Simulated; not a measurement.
# Zn3P2 (P4_2/nmc): relaxation for a chemical potential

A reference phase for chemical potentials: Zn3P2 (P4_2/nmc).

Program: an electronic-structure code. Level of theory: plane-wave PAW DFT, r2SCAN; relaxation of a reference phase for chemical potentials; PAW set soft_1. Results are calculated unless marked as measured.

### Step 1. The starting structure

Symmetry: P4_2/nmc, No. 137, tetragonal system. Conventional cell: a = 8.036 Å, b = 8.036 Å, c = 11.320 Å, α = 90.00°, β = 90.00°, γ = 90.00°. Nearest to Zn lie 4 P at 2.36 to 2.76 Å. Nearest to Zn lie 4 P at 2.35 to 2.76 Å. Nearest to Zn lie 4 P at 2.32 to 2.59 Å. Nearest to P lie 6 Zn at 2.32 to 2.76 Å. P has 6 Zn at 2.32 to 2.76 Å nearest. P has 6 Zn at 2.38 to 2.59 Å nearest. Farther neighbours are not listed.

### Step 2. Reference phase

Lattice and positions are set free, within the symmetry that the program keeps.

The input, r2scan/input.yaml:

```yaml
crystal:
  lattice:
    - [8.0363592, 0.0, 0.0]
    - [0.0, 8.0363592, 0.0]
    - [0.0, 0.0, 11.3200292]
  atoms:
    - { symbol: Zn, position: [0.5, 0.71750844, 0.6064738] }
    - { symbol: Zn, position: [0.78249156, 0.0, 0.1064738] }
    - { symbol: Zn, position: [0.21750844, 0.0, 0.1064738] }
    - { symbol: Zn, position: [0.0, 0.78249156, 0.8935262] }
    - { symbol: Zn, position: [0.0, 0.21750844, 0.8935262] }
    - { symbol: Zn, position: [0.5, 0.28249156, 0.6064738] }
    - { symbol: Zn, position: [0.71750844, 0.5, 0.3935262] }
    - { symbol: Zn, position: [0.28249156, 0.5, 0.3935262] }
    - { symbol: Zn, position: [0.5, 0.78258463, 0.88497068] }
    - { symbol: Zn, position: [0.71741537, 0.0, 0.38497068] }
    - { symbol: Zn, position: [0.28258463, 0.0, 0.38497068] }
    - { symbol: Zn, position: [0.0, 0.71741537, 0.61502932] }
    - { symbol: Zn, position: [0.0, 0.28258463, 0.61502932] }
    - { symbol: Zn, position: [0.5, 0.21741537, 0.88497068] }
    - { symbol: Zn, position: [0.78258463, 0.5, 0.11502932] }
    - { symbol: Zn, position: [0.21741537, 0.5, 0.11502932] }
    - { symbol: Zn, position: [0.5, 0.74673638, 0.14755491] }
    - { symbol: Zn, position: [0.75326362, 0.0, 0.64755491] }
    - { symbol: Zn, position: [0.24673638, 0.0, 0.64755491] }
    - { symbol: Zn, position: [0.0, 0.75326362, 0.35244509] }
    - { symbol: Zn, position: [0.0, 0.24673638, 0.35244509] }
    - { symbol: Zn, position: [0.5, 0.25326362, 0.14755491] }
    - { symbol: Zn, position: [0.74673638, 0.5, 0.85244509] }
    - { symbol: Zn, position: [0.25326362, 0.5, 0.85244509] }
    - { symbol: P, position: [0.5, 0.5, 0.74613197] }
    - { symbol: P, position: [0.0, 0.0, 0.24613197] }
    - { symbol: P, position: [0.0, 0.0, 0.75386803] }
    - { symbol: P, position: [0.5, 0.5, 0.25386803] }
    - { symbol: P, position: [0.5, 0.0, 0.74574359] }
    - { symbol: P, position: [0.5, 0.0, 0.24574359] }
    - { symbol: P, position: [0.0, 0.5, 0.75425641] }
    - { symbol: P, position: [0.0, 0.5, 0.25425641] }
    - { symbol: P, position: [0.75414409, 0.75414409, 0.5] }
    - { symbol: P, position: [0.74585591, 0.25414409, 0.0] }
    - { symbol: P, position: [0.25414409, 0.74585591, 0.0] }
    - { symbol: P, position: [0.24585591, 0.24585591, 0.5] }
    - { symbol: P, position: [0.74585591, 0.74585591, 0.0] }
    - { symbol: P, position: [0.75414409, 0.24585591, 0.5] }
    - { symbol: P, position: [0.24585591, 0.75414409, 0.5] }
    - { symbol: P, position: [0.25414409, 0.25414409, 0.0] }
basis:
  ecutwfc: 500
  xc_grid: 2
hamiltonian:
  xc: r2scan
  pseudopotentials: { kind: paw, paw: { folder: soft_1 } }
kpoints:
  mp_grid: { grid: [4, 4, 3] }
scf:
  occupations: { method: fermi_dirac, width: 0.01 }
  max_iter: 150
output:
  forces: true
  stress: true
relax:
  f_tol: 0.01
  max_steps: 60
  cell: {}
checkpoint:
  write: "../r2scan.run"
  compress: false
  write_wavefunctions: false
  write_every: 100000
```

Started as:

```bash
> dft run input.yaml --threads 4 --pin off --max-ram 6594MiB --backend cpu --events-out ev --progress --plain --runs-dir out
```

Numbers of over 12 decimals in the logs are rounded to 6 here.

The program printed:

```text
[... repeated set-up lines and file paths are left out, and long positions are rounded to six places ...]
Engine: dft, aarch64-unknown-linux-gnu
Pseudopotentials: kind: paw
Pseudopotential: Zn, paw, valence charge 12, recommended cutoff 500 eV (meta_gga), soft_1/Zn.paw
Pseudopotential: P, paw, valence charge 5, recommended cutoff 500 eV (meta_gga), soft_1/P.paw
Functional definition: r2SCAN
  parameter k0 = 0.174
  parameter k1 = 0.065
  parameter a1 = 4.9479
  exchange = r2scan_x(k0 = k0, k1 = k1, a1 = a1)
  correlation = r2scan_c
Crystal: 40 atoms, lattice volume = 731.082 Å³
Basis set: ecut = 500 eV, 18633 PW (Γ), exchange–correlation on 120×120×180 points (8 copies of the dense FFT grid, shifted against one another)
Bands: 224, of which v1, the nominal top of the filled ones, is band 184 counted from 1 (183 counted from 0)
Symmetry: 16 space group operations
Space group: P42/nmc (ITA 137), of the structure as read, at distance tolerance 9.0e-5 Å
k-points: 12 of 48
Non-local potential: Zn, projectors of the file, l = 0: 2, l = 1: 2, l = 2: 3, l = 3: 1
Non-local potential: P, projectors of the file, l = 0: 2, l = 1: 2, l = 2: 1
PAW form: soft (Blöchl's): semilocal exchange-correlation on the pseudo side does not see the compensation charge
PAW frozen core: Zn, regenerated for the run's functional (the file was generated under x = pbe(κ = 0.804, μ = 0.219515), c = pbe(β = 0.066725))
PAW frozen core: P, regenerated for the run's functional (the file was generated under x = pbe(κ = 0.804, μ = 0.219515), c = pbe(β = 0.066725))
PAW one-centre angular grid: Zn, 590 points (default); XC on 160 Gauss nodes
PAW one-centre angular grid: P, 302 points (default); XC on 160 Gauss nodes
Initial density: superposition of atomic densities (chi_scale 0.1, normalization cell, long waves kept (reshape's long-wave potential 0.02 eV rms))
Initial wavefunctions: pseudopotential atomic-orbital guess
Functional: x = r2scan, c = r2scan; τ floored in thin density (d = 2e-4 eV/Å³)
SCF iter   1: F=—  HF=-91974.743112 eV  |F-HF|=—  |Δ(HF+E_count)|=         —  Δρ=3.57e-2  dr2=1.19e1  dr2_τ=4.21e-1  ethr=3.10e-3  ⟨swp⟩=9.2  Hψ=15227  notcnv=0  defer=176
preconditioner: auto → Resta (q_TF=auto, 2.433 Å⁻¹)  ε∞=7.8  [insulator: Δε(μ)=0.962 eV  Ē_g=10.117 eV  σ=0.010 eV  W_gap=1.00  n_scr=180 (ndim 8)  ℏωp=26.3 eV  f_vac=0.000  D(μ)=0.00/eV (n_scr^D=0)  ε∞_Penn≈7.8]
SCF iter   2: F=—  HF=-91974.008271 eV  |F-HF|=—  |Δ(HF+E_count)|=   7.35e-1  Δρ=2.25e-2  dr2=3.98e0  dr2_τ=1.56e-2  ethr=3.10e-3  ⟨swp⟩=2.0  Hψ=3171  notcnv=0  defer=411
SCF iter   3: F=—  HF=-91973.952923 eV  |F-HF|=—  |Δ(HF+E_count)|=   5.53e-2  Δρ=4.20e-3  dr2=9.88e-2  dr2_τ=1.99e-3  ethr=1.08e-3  ⟨swp⟩=2.8  Hψ=4587  notcnv=0  defer=279
automatic band count: iteration 3 solves 213 bands in place of 224: the levels show a gap, and the empty bands left out lie too high to hold charge; the band table lists the bands solved (type scf.n_extra_bands for more)
SCF iter   4: F=—  HF=-91973.957560 eV  |F-HF|=—  |Δ(HF+E_count)|=   4.64e-3  Δρ=4.41e-3  dr2=9.17e-2  dr2_τ=6.79e-4  ethr=2.69e-5  ⟨swp⟩=3.0  Hψ=5357  notcnv=0  defer=279
SCF iter   5: F=—  HF=-91973.933225 eV  |F-HF|=—  |Δ(HF+E_count)|=   2.43e-2  Δρ=9.22e-4  dr2=7.67e-3  dr2_τ=6.19e-5  ethr=2.49e-5  ⟨swp⟩=2.0  Hψ=4362  notcnv=0  defer=279
SCF iter   6: F=—  HF=-91973.933309 eV  |F-HF|=—  |Δ(HF+E_count)|=   8.37e-5  Δρ=2.62e-4  dr2=7.27e-4  dr2_τ=4.93e-6  ethr=2.08e-6  ⟨swp⟩=2.0  Hψ=4362  notcnv=0  defer=279
SCF iter   7: F=—  HF=-91973.933568 eV  |F-HF|=—  |Δ(HF+E_count)|=   2.59e-4  Δρ=2.65e-4  dr2=2.90e-4  dr2_τ=2.29e-6  ethr=1.98e-7  ⟨swp⟩=2.0  Hψ=4377  notcnv=0  defer=279
SCF iter   8: F=—  HF=-91973.933421 eV  |F-HF|=—  |Δ(HF+E_count)|=   1.47e-4  Δρ=4.89e-5  dr2=1.31e-5  dr2_τ=3.36e-7  ethr=7.88e-8  ⟨swp⟩=2.0  Hψ=4293  notcnv=0  defer=279
SCF iter   9: F=—  HF=-91973.933511 eV  |F-HF|=—  |Δ(HF+E_count)|=   9.04e-5  Δρ=1.84e-5  dr2=1.94e-6  dr2_τ=5.17e-8  ethr=3.57e-9  ⟨swp⟩=2.1  Hψ=4486  notcnv=0  defer=279
SCF iter  10: F=—  HF=-91973.933512 eV  |F-HF|=—  |Δ(HF+E_count)|=   8.20e-7  Δρ=4.13e-6  dr2=1.04e-7  dr2_τ=4.30e-9  ethr=5.28e-10  ⟨swp⟩=2.0  Hψ=4485  notcnv=0  defer=279
SCF iter  11: F=-91973.933512 eV  HF=-91973.933512 eV  |F-HF|=2.08e-8  |Δ(HF+E_count)|=   3.18e-8  Δρ=2.14e-6  dr2=2.61e-8  dr2_τ=2.29e-10  ethr=2.72e-11  ⟨swp⟩=4.5  Hψ=8766  notcnv=0
SCF 1 converged in 11 iterations: F = -91973.933512 eV  dr2 = 2.61e-8
  greatest PAW one-centre occupation: 0.983 electrons in one spin orbital (limit 2), on the Zn atom at site 21 (counted from 0), in its partial waves of l = 2
relax step   1: F+E_penalty+E_count = -91973.93351233 eV  Δ(F+E_penalty+E_count) = +0.000e0 eV  max|allowed force component| = 1.507e-2 eV/Å  Δτ_max = 0.0000 Å  P = -0.019 GPa  Ω = 731.082 Å³  (11 SCF iters, dr2 threshold 1.00e-7 eV, accepted)
[... the SCF cycles and remarks between the steps are left out from here to the last step ...]
relax step   2: F+E_penalty+E_count = -91973.93414339 eV  Δ(F+E_penalty+E_count) = -6.311e-4 eV  max|allowed force component| = 7.199e-3 eV/Å  Δτ_max = 0.0030 Å  P = -0.009 GPa  Ω = 731.073 Å³  energy of the carried Pulay correction = +3.450e-6 eV  (7 SCF iters, dr2 threshold 1.42e-8 eV, accepted)
Initial wavefunctions: pseudopotential atomic-orbital guess (no wavefunctions were taken with the density)
iter 1 solved again at ethr=1.62e-8 eV; its pass at ethr=3.10e-3 eV (dr2=5.97e-5 eV) is discarded
SCF iter   1: F=—  HF=-91973.934054 eV  |F-HF|=—  |Δ(HF+E_count)|=         —  Δρ=1.48e-5  dr2=4.06e-8  dr2_τ=1.66e-8  ethr=1.62e-8  ⟨swp⟩=8.2  Hψ=28128  notcnv=0  defer=2
SCF iter   2: F=—  HF=-91973.934107 eV  |F-HF|=—  |Δ(HF+E_count)|=   5.29e-5  Δρ=7.47e-6  dr2=1.17e-8  dr2_τ=1.03e-7  ethr=1.10e-11  ⟨swp⟩=3.8  Hψ=6278  notcnv=0
SCF iter   3: F=—  HF=-91973.934109 eV  |F-HF|=—  |Δ(HF+E_count)|=   2.09e-6  Δρ=9.82e-7  dr2=2.55e-9  dr2_τ=6.94e-10  ethr=3.17e-12  ⟨swp⟩=2.0  Hψ=4864  notcnv=0
SCF iter   4: F=-91973.934109 eV  HF=-91973.934109 eV  |F-HF|=3.78e-10  |Δ(HF+E_count)|=   1.28e-8  Δρ=1.96e-7  dr2=2.40e-10  dr2_τ=3.71e-11  ethr=1.00e-12  ⟨swp⟩=3.7  Hψ=11445  notcnv=0
SCF 3 converged in 4 iterations: F = -91973.934109 eV  dr2 = 2.40e-10
relax step   3: F+E_penalty+E_count = -91973.93410900 eV  Δ(F+E_penalty+E_count) = +3.439e-5 eV  max|allowed force component| = 7.216e-3 eV/Å  Δτ_max = 0.0000 Å  P = -0.009 GPa  Ω = 731.073 Å³  stress off target by 1.52e-2 GPa  SCF on the basis re-selected at this cell (its energy is not comparable with the rows above)  (4 SCF iters)
basis re-selected at this cell: Δ(F+E_penalty+E_count) = +3.439e-5 eV, ΔP = -0.000 GPa vs the last step (what re-selecting the basis moved, of the pressure what is left beyond the Pulay correction that the steps carried, after the strain that the cell walked [...]
SCF converged after 4 iterations
Free energy (F): -91973.934109 eV
Harris-Foulkes:  -91973.934109 eV  (|F-HF|=3.78e-10)
Internal energy: -91973.934109 eV  (E = F + TS)
E sigma→0 (E₀):  -91973.934109 eV
Fermi energy:    8.057354 eV
--- Per-component energies (eV) ---
  E_band       = 382.171948
  E_kinetic    = 4608.769844
  E_local      = -50896.392085  (includes V_loc(G=0)·N_el)
  E_nonlocal   = 20300.670837
  E_hartree    = 19543.553786
  E_xc         = -2767.256971
  E_vxc        = -2279.261476  (∫ρ·V_xc dr)
  E_paw        = -55019.227437  (= ΣΔE_a)
  E_vpaw       = -10547.703702  (= ΣTr[D̂ρ^β])
  E_aug_tail   = 0.001768  (compensation charges beyond the density's cutoff)
  E_vtau       = 108.979425  (kinetic-family band-sum trace: ∫τ·v_τ [+ j·A + Jᵃ·Aᵃ] dr)
  E_ewald      = -27738.217571
  E_core_change = -5.836281  (= ΣΔE_core)
  E_smearing   = -0.000000  (= −TS)
  E_closure    = 0.000000  (closes the sum)
  Σ components = -91973.934109   (vs F -91973.934109, Δ=0.00e0)
--- Forces (eV/Å), atoms counted from 1 ---
  atom   1  Zn    -0.00000000    -0.00721630     0.00090659
  atom   2  Zn     0.00721630     0.00000000     0.00090659
  atom   3  Zn    -0.00721630     0.00000000     0.00090659
  atom   4  Zn     0.00000000     0.00721630    -0.00090659
  atom   5  Zn     0.00000000    -0.00721630    -0.00090659
  atom   6  Zn    -0.00000000     0.00721630     0.00090659
  atom   7  Zn    -0.00721630    -0.00000000    -0.00090659
  atom   8  Zn     0.00721630    -0.00000000    -0.00090659
  atom   9  Zn     0.00000000     0.00598266    -0.00213980
  atom  10  Zn    -0.00598266    -0.00000000    -0.00213980
  atom  11  Zn     0.00598266    -0.00000000    -0.00213980
  atom  12  Zn    -0.00000000    -0.00598266     0.00213980
  atom  13  Zn    -0.00000000     0.00598266     0.00213980
  atom  14  Zn     0.00000000    -0.00598266    -0.00213980
  atom  15  Zn     0.00598266     0.00000000     0.00213980
  atom  16  Zn    -0.00598266     0.00000000     0.00213980
  atom  17  Zn    -0.00000000     0.00271003     0.00487311
  atom  18  Zn    -0.00271003     0.00000000     0.00487311
  atom  19  Zn     0.00271003     0.00000000     0.00487311
  atom  20  Zn     0.00000000    -0.00271003    -0.00487311
  atom  21  Zn     0.00000000     0.00271003    -0.00487311
  atom  22  Zn    -0.00000000    -0.00271003     0.00487311
  atom  23  Zn     0.00271003    -0.00000000    -0.00487311
  atom  24  Zn    -0.00271003    -0.00000000    -0.00487311
  atom  25  P      0.00000000    -0.00000000     0.00674577
  atom  26  P     -0.00000000    -0.00000000     0.00674577
  atom  27  P     -0.00000000     0.00000000    -0.00674577
  atom  28  P      0.00000000     0.00000000    -0.00674577
  atom  29  P     -0.00000000     0.00000000    -0.00035557
  atom  30  P      0.00000000     0.00000000    -0.00035557
  atom  31  P      0.00000000    -0.00000000     0.00035557
  atom  32  P     -0.00000000     0.00000000     0.00035557
  atom  33  P     -0.00066298    -0.00066298     0.00000000
  atom  34  P      0.00066298    -0.00066298     0.00000000
  atom  35  P     -0.00066298     0.00066298     0.00000000
  atom  36  P      0.00066298     0.00066298    -0.00000000
  atom  37  P      0.00066298     0.00066298    -0.00000000
  atom  38  P     -0.00066298     0.00066298     0.00000000
  atom  39  P      0.00066298    -0.00066298    -0.00000000
  atom  40  P     -0.00066298    -0.00066298     0.00000000
  max |Σ_I F_I| component: 8.85e-17 eV/Å
--- Stress (GPa, compression-positive) ---
       -0.005660      -0.000000       0.000000
       -0.000000      -0.005660       0.000000
        0.000000       0.000000      -0.015192
  P = ⅓ Tr σ = -0.0088 GPa (-0.088 kbar)
--- Relaxed structure (2 steps of the walk, 2 accepted, 1 SCFs on fresh bases) ---
  F+E_penalty+E_count = -91973.93410900 eV   max|allowed force component| = 7.216e-3 eV/Å   (the final SCF, on the basis selected at the relaxed cell)
  cell:  # Å, volume = 731.0727 Å³
    - [8.031532, 0, 0]
    - [0, 8.031532, 0]
    - [0, 0, 11.333492]
  atoms:
    - { symbol: Zn, position: [0.5, 0.717225, 0.606588] }
    - { symbol: Zn, position: [0.782775, 0, 0.106588] }
    - { symbol: Zn, position: [0.217225, 0, 0.106588] }
    - { symbol: Zn, position: [0, 0.782775, 0.893412] }
    - { symbol: Zn, position: [0, 0.217225, 0.893412] }
    - { symbol: Zn, position: [0.5, 0.282775, 0.606588] }
    - { symbol: Zn, position: [0.717225, 0.5, 0.393412] }
    - { symbol: Zn, position: [0.282775, 0.5, 0.393412] }
    - { symbol: Zn, position: [0.5, 0.782842, 0.885009] }
    - { symbol: Zn, position: [0.717158, 0, 0.385009] }
    - { symbol: Zn, position: [0.282842, 0, 0.385009] }
    - { symbol: Zn, position: [0, 0.717158, 0.614991] }
    - { symbol: Zn, position: [0, 0.282842, 0.614991] }
    - { symbol: Zn, position: [0.5, 0.217158, 0.885009] }
    - { symbol: Zn, position: [0.782842, 0.5, 0.114991] }
    - { symbol: Zn, position: [0.217158, 0.5, 0.114991] }
    - { symbol: Zn, position: [0.5, 0.746830, 0.147466] }
    - { symbol: Zn, position: [0.753170, 0, 0.647466] }
    - { symbol: Zn, position: [0.246830, 0, 0.647466] }
    - { symbol: Zn, position: [0, 0.753170, 0.352534] }
    - { symbol: Zn, position: [0, 0.246830, 0.352534] }
    - { symbol: Zn, position: [0.5, 0.253170, 0.147466] }
    - { symbol: Zn, position: [0.746830, 0.5, 0.852534] }
    - { symbol: Zn, position: [0.253170, 0.5, 0.852534] }
    - { symbol: P, position: [0.5, 0.5, 0.746395] }
    - { symbol: P, position: [0, 0, 0.246395] }
    - { symbol: P, position: [0, 0, 0.753605] }
    - { symbol: P, position: [0.5, 0.5, 0.253605] }
    - { symbol: P, position: [0.5, 0, 0.745702] }
    - { symbol: P, position: [0.5, 0, 0.245702] }
    - { symbol: P, position: [0, 0.5, 0.754298] }
    - { symbol: P, position: [0, 0.5, 0.254298] }
    - { symbol: P, position: [0.754076, 0.754076, 0.500000] }
    - { symbol: P, position: [0.745924, 0.254076, 0] }
    - { symbol: P, position: [0.254076, 0.745924, 0] }
    - { symbol: P, position: [0.245924, 0.245924, 0.500000] }
    - { symbol: P, position: [0.745924, 0.745924, 0] }
    - { symbol: P, position: [0.754076, 0.245924, 0.500000] }
    - { symbol: P, position: [0.245924, 0.754076, 0.500000] }
    - { symbol: P, position: [0.254076, 0.254076, 0] }
```

It took 4.1 min on 4 threads of Arm Neoverse V1, shared host; peak memory 5.1 GiB; 16 min of CPU time.

Step by step:

```csv
step,energy less that of the first step (eV),largest force component (eV/Å),pressure (GPa),volume (Å³)
1,0.0000,0.0151,-0.02,731.08
2,-0.0006,0.0072,-0.01,731.07
3*,-0.0006,0.0072,-0.01,731.07
```

Relaxation steps marked * repeat the geometry before them on a plane-wave basis chosen anew for their cell, so energy and pressure can jump there.

Forces are held to the 16 operations that the run works with; a distortion that breaks them can't arise in this run.

```csv
"conventional cell, symmetrised",before,after,change
a (Å),8.036,8.032,-0.1 %
b (Å),8.036,8.032,-0.1 %
c (Å),11.320,11.333,+0.1 %
volume (Å³/atom),18.28,18.28,-0.0 %
```

Final coordinates:

```xyz
40
Lattice="8.0315 0.0000 0.0000 0.0000 8.0315 0.0000 0.0000 0.0000 11.3335" Properties=species:S:1:pos:R:3 pbc="T T T"
Zn    4.0158    5.7604    6.8748
Zn    6.2869    0.0000    1.2080
Zn    1.7447    0.0000    1.2080
Zn    0.0000    6.2869   10.1255
Zn    0.0000    1.7447   10.1255
Zn    4.0158    2.2711    6.8748
Zn    5.7604    4.0158    4.4587
Zn    2.2711    4.0158    4.4587
Zn    4.0158    6.2874   10.0302
Zn    5.7599    0.0000    4.3635
Zn    2.2717    0.0000    4.3635
Zn    0.0000    5.7599    6.9700
Zn    0.0000    2.2717    6.9700
Zn    4.0158    1.7441   10.0302
Zn    6.2874    4.0158    1.3032
Zn    1.7441    4.0158    1.3032
Zn    4.0158    5.9982    1.6713
Zn    6.0491    0.0000    7.3380
Zn    1.9824    0.0000    7.3380
Zn    0.0000    6.0491    3.9954
Zn    0.0000    1.9824    3.9954
Zn    4.0158    2.0333    1.6713
Zn    5.9982    4.0158    9.6622
Zn    2.0333    4.0158    9.6622
P     4.0158    4.0158    8.4593
P     0.0000    0.0000    2.7925
P     0.0000    0.0000    8.5410
P     4.0158    4.0158    2.8742
P     4.0158    0.0000    8.4514
P     4.0158    0.0000    2.7847
P     0.0000    4.0158    8.5488
P     0.0000    4.0158    2.8821
P     6.0564    6.0564    5.6667
P     5.9909    2.0406    0.0000
P     2.0406    5.9909    0.0000
P     1.9751    1.9751    5.6667
P     5.9909    5.9909    0.0000
P     6.0564    1.9751    5.6667
P     1.9751    6.0564    5.6667
P     2.0406    2.0406    0.0000
```

This step gave:

| Quantity | Value |
| --- | --- |
| energy per atom on the program's zero | -2299.3484 eV |

### Step 3. Summary of results

| Quantity | Value |
| --- | --- |
| formation energy from Zn (hcp) and P (black phosphorus) | -0.276 eV/atom |
| volume per atom, start and end | 18.28 and 18.28 Å³ |
| cell vectors at the end, lengths | 8.032, 8.032, 11.333 Å |

**Reading.** The cell shrank by 0.0 % in volume. The energy per atom is on the program's own zero and has a meaning only in differences between runs alike.

[Logs are printed without paths, hosts, clocks, repeated set-up lines and the standing remarks that a program may print on its own settings, such as how far it seeks lower states.]

[Elemental Th, Pa, Ac and Ra were run at their measured lattice, without relaxation.]

[Hosts, paths, dates, database ids (printed as entryN), source tags and the programs' standing remarks are cut or masked in the printed files.]
